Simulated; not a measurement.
# Quasiparticle gap of Sr2Ta2O7 (Cmcm), part 2 of 2

Wanted: the gap of Sr2Ta2O7 (Cmcm) with a many-body correction, and the time that it takes.

LDA, then G0W0 on it, plane waves, PAW. Known limits of the many-body steps: finite bands, screening cutoff and k mesh; no spin-orbit coupling in G0W0; screening cutoff under 40 eV in some runs; crude mesh.

So far. Step 2 (The LDA band structure): Over mesh and path the gap is 2.900 eV, direct, at k = Γ.

In doubt: masses and optical values from hybrid runs of this build are listed as unsure (in some of the runs), which bears on the screening that GW takes from such a start.

## (3) G0W0 on the 4×4×2 mesh

G0W0 replaces the xc potential by a self-energy built once from the orbitals of the start. Levels are corrected in the window of bands that the input names, at points of the mesh.

This step: G0W0 on LDA, plane waves, PAW.

The input, input.yaml:

```yaml
crystal:
  lattice:
    - [1.98040119, -13.6865885, 0.0]
    - [1.98040119, 13.6865885, 0.0]
    - [0.0, 0.0, 5.7114251]
  atoms:
    - { symbol: Sr, position: [0.28630084, 0.71369916, 0.75] }
    - { symbol: Sr, position: [0.71369916, 0.28630084, 0.25] }
    - { symbol: Sr, position: [0.44684556, 0.55315444, 0.25] }
    - { symbol: Sr, position: [0.55315444, 0.44684556, 0.75] }
    - { symbol: Ta, position: [0.84052799, 0.15947201, 0.25] }
    - { symbol: Ta, position: [0.15947201, 0.84052799, 0.75] }
    - { symbol: Ta, position: [0.94508996, 0.05491004, 0.75] }
    - { symbol: Ta, position: [0.05491004, 0.94508996, 0.25] }
    - { symbol: O, position: [0.0, 0.0, 0.0] }
    - { symbol: O, position: [0.0, 0.0, 0.5] }
    - { symbol: O, position: [0.54672489, 0.45327511, 0.25] }
    - { symbol: O, position: [0.45327511, 0.54672489, 0.75] }
    - { symbol: O, position: [0.90089705, 0.09910295, 0.0081092] }
    - { symbol: O, position: [0.09910295, 0.90089705, 0.9918908] }
    - { symbol: O, position: [0.09910295, 0.90089705, 0.5081092] }
    - { symbol: O, position: [0.90089705, 0.09910295, 0.4918908] }
    - { symbol: O, position: [0.79384552, 0.20615448, 0.48829209] }
    - { symbol: O, position: [0.20615448, 0.79384552, 0.51170791] }
    - { symbol: O, position: [0.20615448, 0.79384552, 0.98829209] }
    - { symbol: O, position: [0.79384552, 0.20615448, 0.01170791] }
    - { symbol: O, position: [0.35098329, 0.64901671, 0.25] }
    - { symbol: O, position: [0.64901671, 0.35098329, 0.75] }
kpoints:
  mp_grid: { grid: [4, 4, 2] }
hamiltonian:
  xc: lda
scf:
  occupations: { method: fixed }
gw:
  n_empty_bands: 924
  ecut_chi: 120.0
  qp_bands: [v4, c4]
  qp_kpoints: band_edges
  screening: { model: contour_deformation }
```

Launch:

```
$ dft run input.yaml --threads 24 --pin off --max-ram 82944MiB --backend cuda --events-out ev --progress --plain --runs-dir out --devices 1 --max-vram 78GiB
```

Numbers of over 12 decimals in the logs are rounded to 6 here.

What it wrote:

```text
GPUs: using 1 of 1 available (devices: 1).
[...]
Crystal: 22 atoms, lattice volume = 309.616 Å³
Basis set: ecut = 420 eV, 6073 PW (Γ)
Bands: 110, of which v1, the nominal top of the filled ones, is band 88 counted from 1 (87 counted from 0)
Symmetry: 8 space group operations
[...]
k-points: 14 of 32
[...]
SCF iter   1: F=—  HF=-60315.439133 eV  |F-HF|=—  |Δ(HF+E_count)|=         —  Δρ=1.89e-2  dr2=1.15e0  ethr=1.77e-3  ⟨swp⟩=5.1  Hψ=6165  notcnv=0  defer=275
[...]
SCF iter   9: F=-60315.187178 eV  HF=-60315.187178 eV  |F-HF|=2.01e-8  |Δ(HF+E_count)|=   1.96e-7  Δρ=4.56e-6  dr2=9.57e-8  ethr=5.68e-11  ⟨swp⟩=15.9  Hψ=9473  notcnv=0
SCF 1 converged in 9 iterations: F = -60315.187178 eV  dr2 = 9.57e-8
[...]
NSCF: frozen V_eff on 14 k-points
[...]
SCF converged after 9 iterations
[...]
6    92     13.0306   -14.0123    -4.9510   -20.3447  0.7773    14.4439    14.4119  root
     7    85      7.6414   -25.6699     4.4674   -20.7430  0.7436     7.1786     7.1818  root
     7    86      7.6414   -25.6699     4.4674   -20.7430  0.7436     7.1786     7.1818  root
     7    87      7.7911   -25.7787     4.5002   -20.8591  0.7440     7.3690     7.3716  root
     7    88      7.7911   -25.7787     4.5002   -20.8591  0.7440     7.3690     7.3716  root
     7    89     12.9254   -14.7534    -4.7733   -20.8955  0.7768    14.3244    14.2942  root
     7    90     12.9254   -14.7534    -4.7733   -20.8955  0.7768    14.3244    14.2942  root
     7    91     13.0911   -14.6939    -4.8589   -20.9548  0.7748    14.5259    14.4931  root
     7    92     13.0911   -14.6939    -4.8589   -20.9548  0.7748    14.5259    14.4931  root
     8    85      7.3902   -26.0307     4.4272   -21.1140  0.7499     6.8971     6.9006  root
     8    86      7.4784   -25.4106     4.4984   -20.4072  0.7413     6.9694     6.9734  root
     8    87      7.6567   -25.6638     4.4948   -20.6419  0.7440     7.1253     7.1296  root
     8    88      7.9298   -25.8723     4.5741   -20.8515  0.7440     7.4801     7.4831  root
     8    89     11.4437   -13.3073    -4.4056   -18.9830  0.7978    12.7325    12.7138  root
     8    90     11.7869   -13.8718    -4.5823   -19.7402  0.7913    13.0940    13.0729  root
     8    91     12.1036   -14.3581    -4.4646   -20.1259  0.7849    13.4297    13.4067  root
     8    92     12.1802   -13.3571    -4.7707   -19.4549  0.7930    13.5311    13.5073  root
     9    85      7.2730   -25.3421     4.5029   -20.3335  0.7427     6.7631     6.7672  root
     9    86      7.2730   -25.3421     4.5029   -20.3335  0.7427     6.7631     6.7672  root
     9    87      7.4795   -25.4809     4.4953   -20.5109  0.7426     7.0013     7.0048  root
     9    88      7.4795   -25.4809     4.4953   -20.5109  0.7426     7.0013     7.0048  root
     9    89     11.9798   -14.1658    -4.5978   -20.0683  0.7889    13.3068    13.2844  root
     9    90     11.9798   -14.1658    -4.5978   -20.0683  0.7889    13.3068    13.2844  root
     9    91     12.3163   -13.9110    -4.7664   -20.0075  0.7863    13.6717    13.6464  root
     9    92     12.3163   -13.9110    -4.7664   -20.0075  0.7863    13.6717    13.6464  root
    10    85      7.3228   -26.2557     4.4184   -21.4081  0.7503     6.8911     6.8937  root
    10    86      7.4597   -26.6511     4.4777   -21.7085  0.7531     6.9918     6.9948  root
    10    87      7.6713   -25.6919     4.5102   -20.6637  0.7442     7.1492     7.1534  root
    10    88      7.9442   -25.8777     4.5405   -20.8809  0.7446     7.4849     7.4879  root
    10    89     10.9015   -13.4435    -4.2303   -18.9091  0.8009    12.1527    12.1368  root
    10    90     11.2813   -13.7008    -4.3108   -19.2537  0.7965    12.5412    12.5234  root
    10    91     11.3189   -12.7388    -4.3985   -18.3895  0.8015    12.5888    12.5711  root
    10    92     11.5542   -13.7818    -4.4466   -19.5280  0.7942    12.8742    12.8537  root
    11    85      7.1464   -26.0791     4.5044   -21.0748  0.7491     6.6428     6.6466  root
    11    86      7.1464   -26.0791     4.5044   -21.0748  0.7491     6.6428     6.6466  root
    11    87      7.3613   -25.3855     4.5182   -20.3732  0.7432     6.8634     6.8672  root
    11    88      7.3613   -25.3855     4.5182   -20.3732  0.7432     6.8634     6.8672  root
    11    89     11.2145   -13.9482    -4.2970   -19.4938  0.7963    12.4807    12.4631  root
    11    90     11.2145   -13.9482    -4.2970   -19.4938  0.7963    12.4807    12.4631  root
    11    91     11.7904   -14.0173    -4.4541   -19.7781  0.7908    13.1185    13.0970  root
[...]
12    89     10.9449   -13.6207    -4.1945   -19.0511  0.7993    12.1967    12.1808  root
    12    90     11.2856   -13.7109    -4.3099   -19.2631  0.7963    12.5456    12.5278  root
    12    91     11.3535   -12.7897    -4.3907   -18.4341  0.8005    12.6251    12.6072  root
    12    92     11.4701   -13.5334    -4.4713   -19.2976  0.7967    12.7829    12.7630  root
    13    85      7.0949   -25.7709     4.4802   -20.7767  0.7480     6.5767     6.5808  root
    13    86      7.0949   -25.7709     4.4802   -20.7767  0.7480     6.5767     6.5808  root
    13    87      7.3215   -25.2916     4.5273   -20.2756  0.7429     6.8289     6.8327  root
    13    88      7.3215   -25.2916     4.5273   -20.2756  0.7429     6.8289     6.8327  root
    13    89     11.2291   -14.0001    -4.2873   -19.5361  0.7958    12.4953    12.4777  root
    13    90     11.2291   -14.0001    -4.2873   -19.5361  0.7958    12.4953    12.4777  root
    13    91     11.7532   -13.9070    -4.4673   -19.6788  0.7920    13.0789    13.0576  root
    13    92     11.7532   -13.9070    -4.4673   -19.6788  0.7920    13.0789    13.0576  root
```

Run time: 65 s. Hardware: 1 × NVIDIA GB200 (shared by 2 runs) with 24 threads of Arm Neoverse V2, shared host; peak memory 4.6 GiB; 2.9 min of CPU time.

This step gave:

```
bands summed                                    : 1012
RPA ε∞ on this mesh (eigenvalues)               : 4.120, 4.459, 4.702
plane waves in the screening matrix             : 925
q-points in the mesh                            : 32
G0W0 gap over the corrected points              : 4.584 eV
k of the valence top                            : 0, 0, 0
k of the conduction bottom                      : 0, 0, 0
starting gap on the mesh                        : 2.893 eV
Z at the valence top                            : 0.7448
Z at the conduction bottom                      : 0.8021
least direct G0W0 gap over the corrected points : 4.584 eV
```

Over all 14 irreducible mesh points the G0W0 gap is 4.584 eV, direct, at k = Γ. The LDA gap of this run on the mesh is 2.893 eV. The two states that bound the G0W0 gap lie that far apart at the start, so the correction of the gap is 4.584 − 2.893 = +1.691 eV. The start of this run differs from the step before in mesh (6×6×4 and 4×4×2).

Labels follow the order of the start: v1 is the top filled band, c1 the lowest empty one; levels that stay degenerate share a row, the window can cut a multiplet, doubted levels are not marked in this list, bands outside the window were not corrected, and the list may be a part of the corrected levels. The levels before and after the correction (eV, zero at the valence-band top of each column):

```
           conduction bottom  valence top
Kohn-Sham               2.89         0.00
     G0W0               4.58         0.00
```

```
           level  occupation  energy (eV)
Kohn-Sham   Γ v4           2       -0.549
Kohn-Sham   Γ v3           2       -0.528
Kohn-Sham   Γ v2           2       -0.401
Kohn-Sham   Γ v1           2        0.000
Kohn-Sham   Γ c1           0        2.893
Kohn-Sham   Γ c2           0        3.305
Kohn-Sham   Γ c3           0        3.313
Kohn-Sham   Γ c4           0        3.669
     G0W0   Γ v4           2       -0.617
     G0W0   Γ v3           2       -0.565
     G0W0   Γ v2           2       -0.450
     G0W0   Γ v1           2        0.000
     G0W0   Γ c1           0        4.584
     G0W0   Γ c2           0        5.003
     G0W0   Γ c3           0        5.020
     G0W0   Γ c4           0        5.434
```

The parts of the quasiparticle energy for the two states that bound the G0W0 gap, in eV on the run's own scale (QP = start + Σx + Σc − Vxc, with Σc at the quasiparticle energy):

```
             edge  k  band   start       Σx      Σc      Vxc      Z      QP
      valence top  Γ    88   7.972  −25.908   4.528  −20.924  0.745   7.516
conduction bottom  Γ    89  10.865  −13.314  −4.255  −18.803  0.802  12.100
```

## (4) Spin-orbit coupling

This run has two-component orbitals with spin-orbit coupling.

This step: DFT, LDA with spin-orbit coupling, plane waves, PAW.

input.yaml: that of step 3 with these lines changed.

```diff
@@ -29,3 +29,14 @@
 kpoints:
-  mp_grid: { grid: [4, 4, 2] }
+  mp_grid: { grid: [6, 6, 4] }
+  band_path:
+    path:
+      - [0.0, 0.0, 0.0]
+      - [-0.5, 0.5, 0.0]
+      - [-0.25523427, 0.74476573, 0.0]
+      - [0.25523427, 0.25523427, 0.0]
+      - [0.0, 0.0, 0.5]
+      - [0.25523427, 0.25523427, 0.5]
+      - [-0.25523427, 0.74476573, 0.5]
+      - [-0.5, 0.5, 0.5]
+    npoints: 1
 hamiltonian:
@@ -34,7 +45,7 @@
   occupations: { method: fixed }
-gw:
-  n_empty_bands: 924
-  ecut_chi: 120.0
-  qp_bands: [v4, c4]
-  qp_kpoints: band_edges
-  screening: { model: contour_deformation }
+  n_extra_bands: 22
+magnetization:
+  noncollinear: true
+  spin_orbit: true
+output:
+  eigenvalues: true
```

What it wrote:

```text
[...]
GPUs: using 1 of 1 available (devices: 1).
[...]
non-collinear run that drives no moment, with spin-orbit: no starting moment large enough to seed its density (crystal.atoms[].spin), no starting occupations that ask for one, no magnetisation constraint and no magnetic field, so the semilocal B_xc is pinned to zero
[...]
Crystal: 22 atoms, lattice volume = 309.616 Å³
Basis set: ecut = 420 eV, 6073 PW (Γ), FFT grids on a1+a2, a2, a3
Bands: 198, of which v1, the nominal top of the filled ones, is band 176 counted from 1 (175 counted from 0)
Symmetry: 8 space group operations + 8 with time reversal
[...]
k-points: 39 of 144
Projection manifold: j_resolved (fully-relativistic pseudo-atomic orbitals)
[...]
SCF iter   1: F=—  HF=-60409.040278 eV  |F-HF|=—  |Δ(HF+E_count)|=         —  Δρ=5.60e-2  dr2=1.48e1  dr2_m=0.00e0 (ungated)  ethr=3.10e-3  |M|=0.00e0 ∫|m|=0.00e0 μB  |m|>n=0.0e0 m-floor=0.0e0 τ_xc=0.0e0  β_m=0.30  ⟨swp⟩=7.0  Hψ=19603  notcnv=0  defer=676
[...]
spin=Noncollinear: Resta preconditioning applied to the charge; magnetization (m_x, m_y, m_z) channels mix plain (no charge-response kernel on spin).
[...]
SCF 1 converged in 12 iterations: F = -60404.191490 eV  dr2 = 5.08e-8
[...]
SCF converged after 12 iterations
[...]
```

Elapsed: 5.7 s, on 1 × NVIDIA GB200 (shared by 2 runs) with 24 threads; peak memory 2 GiB.

This step gave:

- gap: 2.864 eV
- valence top at: Γ
- conduction bottom at: Γ
- least direct gap: 2.864 eV

Over mesh and listed points the gap is 2.864 eV, direct, at k = Γ. LDA+SOC against LDA: 2.864 − 2.900 = −0.036 eV, with the same mesh, set of files (read in its fully relativistic form for the spin-orbit run) and cutoff, and both edges at the same k points. The spin-orbit run sees mesh and listed points alone, so its gap is an upper bound: the coupling can move an edge off these points, and the change over the zone, its sign included where it is small, is not known.

## (5) Side by side

Each gap is the least one over the points named; times are wall times on shared hosts, not benchmarks. A G0W0 time includes the run's own self-consistent start. Runs with listed points see these and the mesh alone, so an edge that moves elsewhere is missed. Rows marked * are further runs, not shown as steps, whose inputs differ from the G0W0 step on the same start in the columns given; solver thresholds can differ too.

```
    level   mesh       files, cutoff   bands summed, screening                          points  gap (eV)             valence top  conduction bottom  least direct gap (eV)   time
      LDA  6×6×4  soft_2 PAW, 420 eV                         -                   mesh and path     2.900                       Γ                  Γ                  2.900  3.6 s
  LDA+SOC  6×6×4  soft_2 PAW, 420 eV                         -          mesh and listed points     2.864                       Γ                  Γ                  2.864  5.7 s
G0W0@LDA*  4×4×2  soft_2 PAW, 420 eV                239, 36 eV  all 14 irreducible mesh points     4.928                       Γ                  Γ                  4.928   13 s
G0W0@LDA*  4×4×2  soft_2 PAW, 420 eV                517, 72 eV  all 14 irreducible mesh points     4.592                       Γ                  Γ                  4.592   29 s
 G0W0@LDA  4×4×2  soft_2 PAW, 420 eV              1012, 120 eV  all 14 irreducible mesh points     4.584                       Γ                  Γ                  4.584   65 s
G0W0@LDA*  2×2×2  soft_2 PAW, 420 eV                517, 72 eV   all 6 irreducible mesh points     4.570  (0.000, -0.500, 0.000)                  Γ                  4.573  6.3 s
G0W0@LDA*  4×4×2  soft_2 PAW, 420 eV  517, 72 eV, plasmon pole  all 14 irreducible mesh points     4.619                       Γ                  Γ                  4.619   36 s
```

## (6) Summary of results

```
LDA gap over mesh and path                       : 2.900 eV, direct, at k = Γ
G0W0@LDA gap over all 14 irreducible mesh points : 4.584 eV, direct, at k = Γ
LDA+SOC gap over mesh and listed points          : 2.864 eV
GW settings                                      : 4×4×2 mesh, 924 empty bands, screening to 120 eV
known limits                                     : finite bands, screening cutoff and k mesh; no spin-orbit coupling in G0W0; screening cutoff under 40 eV in some runs; crude mesh
```

**Reading.** Over all 14 irreducible mesh points the G0W0 gap is 4.584 eV, direct, at k = Γ. The LDA gap of this run on the mesh is 2.893 eV. The two states that bound the G0W0 gap lie that far apart at the start, so the correction of the gap is 4.584 − 2.893 = +1.691 eV. The valence state moves by 7.516 − 7.972 = −0.456 eV and the conduction state by 12.100 − 10.865 = +1.235 eV, on the run's own scale; with 239 bands the edge states move by −0.161 and +1.875 eV, so the split between the edges depends on the bands and cutoff. Both edges that LDA shows over mesh and path lie at k points where levels were corrected. Levels at other points were not corrected, so a lower G0W0 gap elsewhere in the zone is not ruled out. From 239 bands and 36 eV to 1012 bands and 120 eV the gap moves by 4.584 − 4.928 = −0.344 eV (rung by rung 4.928, 4.592, 4.584 eV); bands and screening cutoff rise together, so their parts are not told apart. A line in one over the bands through the two highest rungs gives 4.584 + (4.584 − 4.592) × 517 / (1012 − 517) = 4.576 eV, and through the pair below 4.592 + (4.592 − 4.928) × 239 / (517 − 239) = 4.303 eV. The two differ by 0.273 eV, not under the 0.030 eV asked, so the law does not hold well over these rungs and the limit is not known. With the 2×2×2 mesh in place of the 4×4×2 mesh and all else as in the G0W0@LDA row with 517 bands, the gap differs by 4.570 − 4.592 = −0.022 eV, and that of the start by 2.889 − 2.893 = −0.004 eV; an edge lies at another k point, so this need not be the shift of one pair of states. With the plasmon pole model in place of the contour deformation model and all else as in the G0W0@LDA row with 517 bands, the gap differs by 4.619 − 4.592 = +0.027 eV. G0W0 on other starts in this series, not shown as steps and not all at these settings: 5.078 eV on HSE06 (4×4×2, soft_2 PAW, 517 bands, 72 eV) and 5.296 eV on PBE0 (4×4×2, soft_2 PAW, 517 bands, 72 eV). LDA+SOC against LDA: 2.864 − 2.900 = −0.036 eV, with the same mesh, set of files (read in its fully relativistic form for the spin-orbit run) and cutoff, and both edges at the same k points. The spin-orbit run sees mesh and listed points alone, so its gap is an upper bound: the coupling can move an edge off these points, and the change over the zone, its sign included where it is small, is not known. What spin-orbit coupling does to the G0W0 levels was not computed, so no sum with the G0W0 gap is formed. The G0W0 runs are scalar-relativistic. G0W0@LDA runs of this series with other atomic data on the same mesh, not shown as steps, give 4.620 eV (hard PAW, 930 eV, 545 bands, screening to 72 eV; the table's row with the same empty bands and screening cutoff has 4.592 eV); where bands and cutoffs differ too, the part of the files is not isolated. A screening cutoff under 40 eV is crude: G0W0@LDA with 239 bands at 36 eV. The 2×2×2 mesh is crude for this cell: the images of its supercell lie only 8 Å apart.

[Paths, hosts, dates, memory and timing lines, banners, echoed tables and standing remarks are left out of the program output.]

[Logs are printed without paths, hosts, clocks, repeated set-up lines and the standing remarks that a program may print on its own settings, such as how far it seeks lower states.]

[Runs of the session that timed out or met a known fault of the program may be left out.]

[Cells called generated may have been cut or substituted from an entry of the Crystallography Open Database or the Materials Project.]

[Hosts, paths, dates, database ids (printed as entryN), source tags and the programs' standing remarks are cut or masked in the printed files.]

[Where an RPA ε∞ is given, it is that of the G0W0 mesh and is not shown converged in it. Names of k-points follow the symmetry that the program found, which can be lower than the space group named. Band edges on a path are those of the sampled points; other points can move an edge, and change direct to indirect where valleys lie close.]

[Hybrid gaps are those of their k-mesh and are not shown converged in it.]
